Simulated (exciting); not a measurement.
# Core excitons at the Mg K edge of MgSe, part 2 of 2

Aim: the Mg K absorption edge of MgSe with the electron–hole interaction treated explicitly, and what each term of the kernel does.

exciting sodium; X-ray absorption, core-level Bethe-Salpeter equation, exchange and statically screened direct term, Tamm-Dancoff, all-electron LAPW+lo PBE.

So far. Step 6 (Exchange alone): Maxima (height): 5.0 eV (0.51), 9.9 eV (0.55), 13.3 eV (0.34), 15.6 eV (0.36) and 17.9 eV (0.36). The spectrum is that of the independent-particle run within 1 %. Step 8 (A changed run): Wall time by task: scrgeneigvec 3.4 s, scrwritepmat 1.5 s, screen 38 s, scrcoulint 7 min, bse 63 s.

The database entry behind the starting cell differs from later determinations by our own check (0.1 to 0.3 % short, probably kX units), so it need not match the best structure at ambient conditions.

## 8. A changed run (continued)

The input has a fault: far too few empty states in the screening. The spectrum differs from the singlet run by 9 % r.m.s. The highest maximum lies at 1.4 eV (1.09), against 1.6 eV (1.00). The first bright state moves from 0.13 to 0.26 eV. Too few states underscreen, so the attraction is too strong.

```csv
E (eV),first run,this run
-3.0,0.03,0.03
-2.0,0.04,0.04
-1.0,0.07,0.08
0.0,0.21,0.25
1.0,0.78,0.95
2.0,0.88,0.89
3.0,0.75,0.76
4.0,0.62,0.59
5.0,0.44,0.42
6.0,0.35,0.34
7.0,0.35,0.34
8.0,0.45,0.44
9.0,0.41,0.39
10.0,0.28,0.26
11.0,0.25,0.24
12.0,0.24,0.23
13.0,0.25,0.24
14.0,0.25,0.24
15.0,0.25,0.24
16.0,0.21,0.20
17.0,0.23,0.22
18.0,0.19,0.18
19.0,0.16,0.15
```

## 9. A changed run

In this try the input is made faulty on purpose, to show what that does.

File input.xml:

```
<input>
  <title>MgSe</title>
  <structure speciespath="." autormt="false" epslat="1.0e-5">
    <crystal>
      <basevect>0.0000000000 5.1504485517 5.1504485517</basevect>
      <basevect>5.1504485517 0.0000000000 5.1504485517</basevect>
      <basevect>5.1504485517 5.1504485517 0.0000000000</basevect>
    </crystal>
    <species speciesfile="Se.xml" rmt="2.300">
      <atom coord="0.5000000000 0.5000000000 0.5000000000"/>
    </species>
    <species speciesfile="Mg.xml" rmt="2.300">
      <atom coord="0.0000000000 0.0000000000 0.0000000000"/>
    </species>
  </structure>
  <groundstate do="skip" xctype="GGA_PBE" ngridk="4 4 4" rgkmax="7" gmaxvr="14" nempty="8" swidth="0.001" maxscl="100" epsengy="1e-5"/>
  <xs xstype="BSE" ngridk="3 3 3" ngridq="3 3 3" vkloff="0 0 0" rgkmax="7" nempty="21" gqmax="3" lmaxapwwf="5" lmaxemat="2" broad="0.01654" tevout="true">
    <energywindow intv="45.751 47.368" points="440"/>
    <screening screentype="full" nempty="38"/>
    <BSE xas="true" xasspecies="2" xasatom="1" xasedge="K" bsetype="singlet" nstlxas="1 17"/>
    <qpointset>
      <qpoint>0 0 0</qpoint>
    </qpointset>
    <plan>
      <doonly task="xsgeneigvec"/>
      <doonly task="writepmatxs"/>
      <doonly task="scrgeneigvec"/>
      <doonly task="scrwritepmat"/>
      <doonly task="screen"/>
      <doonly task="scrcoulint"/>
      <doonly task="exccoulint"/>
    </plan>
  </xs>
</input>
```

File input.xml for the last start (plan only):

```
  <plan>
    <doonly task="bse"/>
  </plan>
```

The run is started by

```console
> OMP_NUM_THREADS=1 mpirun -n 2 exciting
> OMP_NUM_THREADS=2 exciting
```

Numbers of over 12 decimals in the logs are rounded to 6 here.

The program printed:

```text
| EXCITING SODIUM started for task xsgeneigvec ( 301)                          =
One-shot GS runs for BSE calculations
One-shot GS runs for k+qmt/2 grids
Info(xsgeneigvec): Generating eigenvectors for Q-point      1
Info(xsgeneigvec): Generation of eigenvectors finished
| EXCITING SODIUM started for task writepmatxs ( 320)                          =
Info(writepmatxs): Momentum matrix elements finished
| EXCITING SODIUM started for task scrgeneigvec ( 401)                         =
One-shot GS runs for BSE calculations
One-shot GS runs for k+qmt/2 grids
[...]
Info(setup_bse_block): Setting up RR part of hamiltonian
Info(setup_bse_block): Singlet spin state
Info(bse): Diagonalizing RR Hamiltonian (TDA)
Info(bse): Invoking Lapack routine ZHEEVR
       918 eigen solutions found in the interval:
         i1=       1 i2=     918
Info(bse): Writing excition energies and oscillator strengths to text file.
Info(makespectrum_dist): Making spectrum using formula for coupling with time reversed AR basis.
Info(makespectrum_dist): Using formalism for vanishing momentum transfer.
Info(writederived): Writing quantities derived from the macroscopic dielectric function.
Info(bselauncher): Spectrum finished for iqmt=  1
Info(bselauncher): All done for BSE type singlet
```

It took 2.8 min on 2 MPI ranks of Arm Neoverse V2, shared host.

Wall time by task: xsgeneigvec 2.3 s, writepmatxs 3.2 s, scrgeneigvec 1.4 s, scrwritepmat 1.4 s, screen 10 s, scrcoulint 22 s, exccoulint 2.1 min, bse 1.3 s.

The input has a fault: a coarse mesh through the zone centre samples only symmetric points. In all it changes the k mesh from 5×5×5 to 3×3×3 and mesh offset from shifted to 0 0 0. Against the singlet run the r.m.s. difference is 51 %. The highest maximum lies at 3.8 eV (1.50), against 1.6 eV (1.00). The first bright state moves from 0.13 to 0.75 eV. The lowest bare transition of this run lies at 0.81 eV, against 0.14. A coarse mesh samples few band energies, and it inflates the long-range part of the attraction. Symmetric points repeat the same band energies.

```csv
E (eV),first run,this run
-3.0,0.03,0.03
-2.0,0.04,0.04
-1.0,0.07,0.08
0.0,0.21,0.24
1.0,0.78,0.91
2.0,0.88,0.38
3.0,0.75,0.48
4.0,0.62,1.17
5.0,0.44,0.39
6.0,0.35,0.51
7.0,0.35,0.37
8.0,0.45,0.48
9.0,0.41,0.22
10.0,0.28,0.10
11.0,0.25,0.14
12.0,0.24,0.68
13.0,0.25,0.29
14.0,0.25,0.14
15.0,0.25,0.29
16.0,0.21,0.32
17.0,0.23,0.18
18.0,0.19,0.07
19.0,0.16,0.05
```

## 10. The levels of theory side by side

```csv
level,curve passes 0.15 (eV),highest maximum (eV),its height
IP,2.0,9.9,0.55
RPA,2.0,9.9,0.55
singlet,-0.2,1.6,1.00
```

```csv
E (eV),IP,RPA,singlet
-3.0,0.01,0.01,0.03
-2.0,0.01,0.01,0.04
-1.0,0.02,0.02,0.07
0.0,0.03,0.03,0.21
1.0,0.07,0.07,0.78
2.0,0.16,0.16,0.88
3.0,0.26,0.26,0.75
4.0,0.38,0.38,0.62
5.0,0.51,0.51,0.44
6.0,0.48,0.48,0.35
7.0,0.38,0.38,0.35
8.0,0.34,0.34,0.45
9.0,0.47,0.47,0.41
10.0,0.55,0.55,0.28
11.0,0.42,0.42,0.25
12.0,0.35,0.35,0.24
13.0,0.33,0.33,0.25
14.0,0.33,0.33,0.25
15.0,0.36,0.36,0.25
16.0,0.35,0.35,0.21
17.0,0.33,0.33,0.23
18.0,0.36,0.36,0.19
19.0,0.28,0.28,0.16
```

## 11. Summary of results

| Quantity | Value |
| --- | --- |
| absorber and edge | Mg K, atom 2 |
| surroundings | 6 Se at 2.73 Å (octahedral, site symmetry m-3m) |
| first bright state | 0.13 eV from the Kohn–Sham onset, on this mesh |
| highest maximum | 1.6 eV |
| cost of the BSE run | 19 min on 2 MPI ranks of Arm Neoverse V2, shared host; the last task ran on as many threads |

Is a core exciton bound? Undecided on this mesh: the first bright state (over 5 % of the brightest) lies at 0.13 eV from the Kohn–Sham onset and at -0.01 eV from the lowest bare transition of its own mesh; weaker or dark states reach down to -0.95 eV. Changing the half width (eV) from 0.45 to 0.11 alters the spectrum by 25 % r.m.s. Exchange alone changes the independent-particle spectrum by 0.3 % r.m.s. With 125 k points the binding energies are rough. Exchange and the short-range direct term aren't converged in the kernel cutoff. The zero comes from the unshifted 4×4×4 ground-state mesh; it is exact only where the band minimum lies on that mesh. The Kohn–Sham onset, 1257 eV, is no photon energy (tabulated edge of the element: 1303 eV): the scale needs a rigid shift. Bands and screening come from semilocal DFT, whose small gap overscreens. Vibrations and energy-dependent lifetimes are left out. The structure is a published determination, not relaxed.

[Banner, clock and machine lines of the logs are left out without a mark of their own.]

[Logs are printed without paths, hosts, clocks, repeated set-up lines and the standing remarks that a program may print on its own settings, such as how far it seeks lower states.]

[Hosts, paths, dates, database ids (printed as entryN), source tags and the programs' standing remarks are cut or masked in the printed files.]
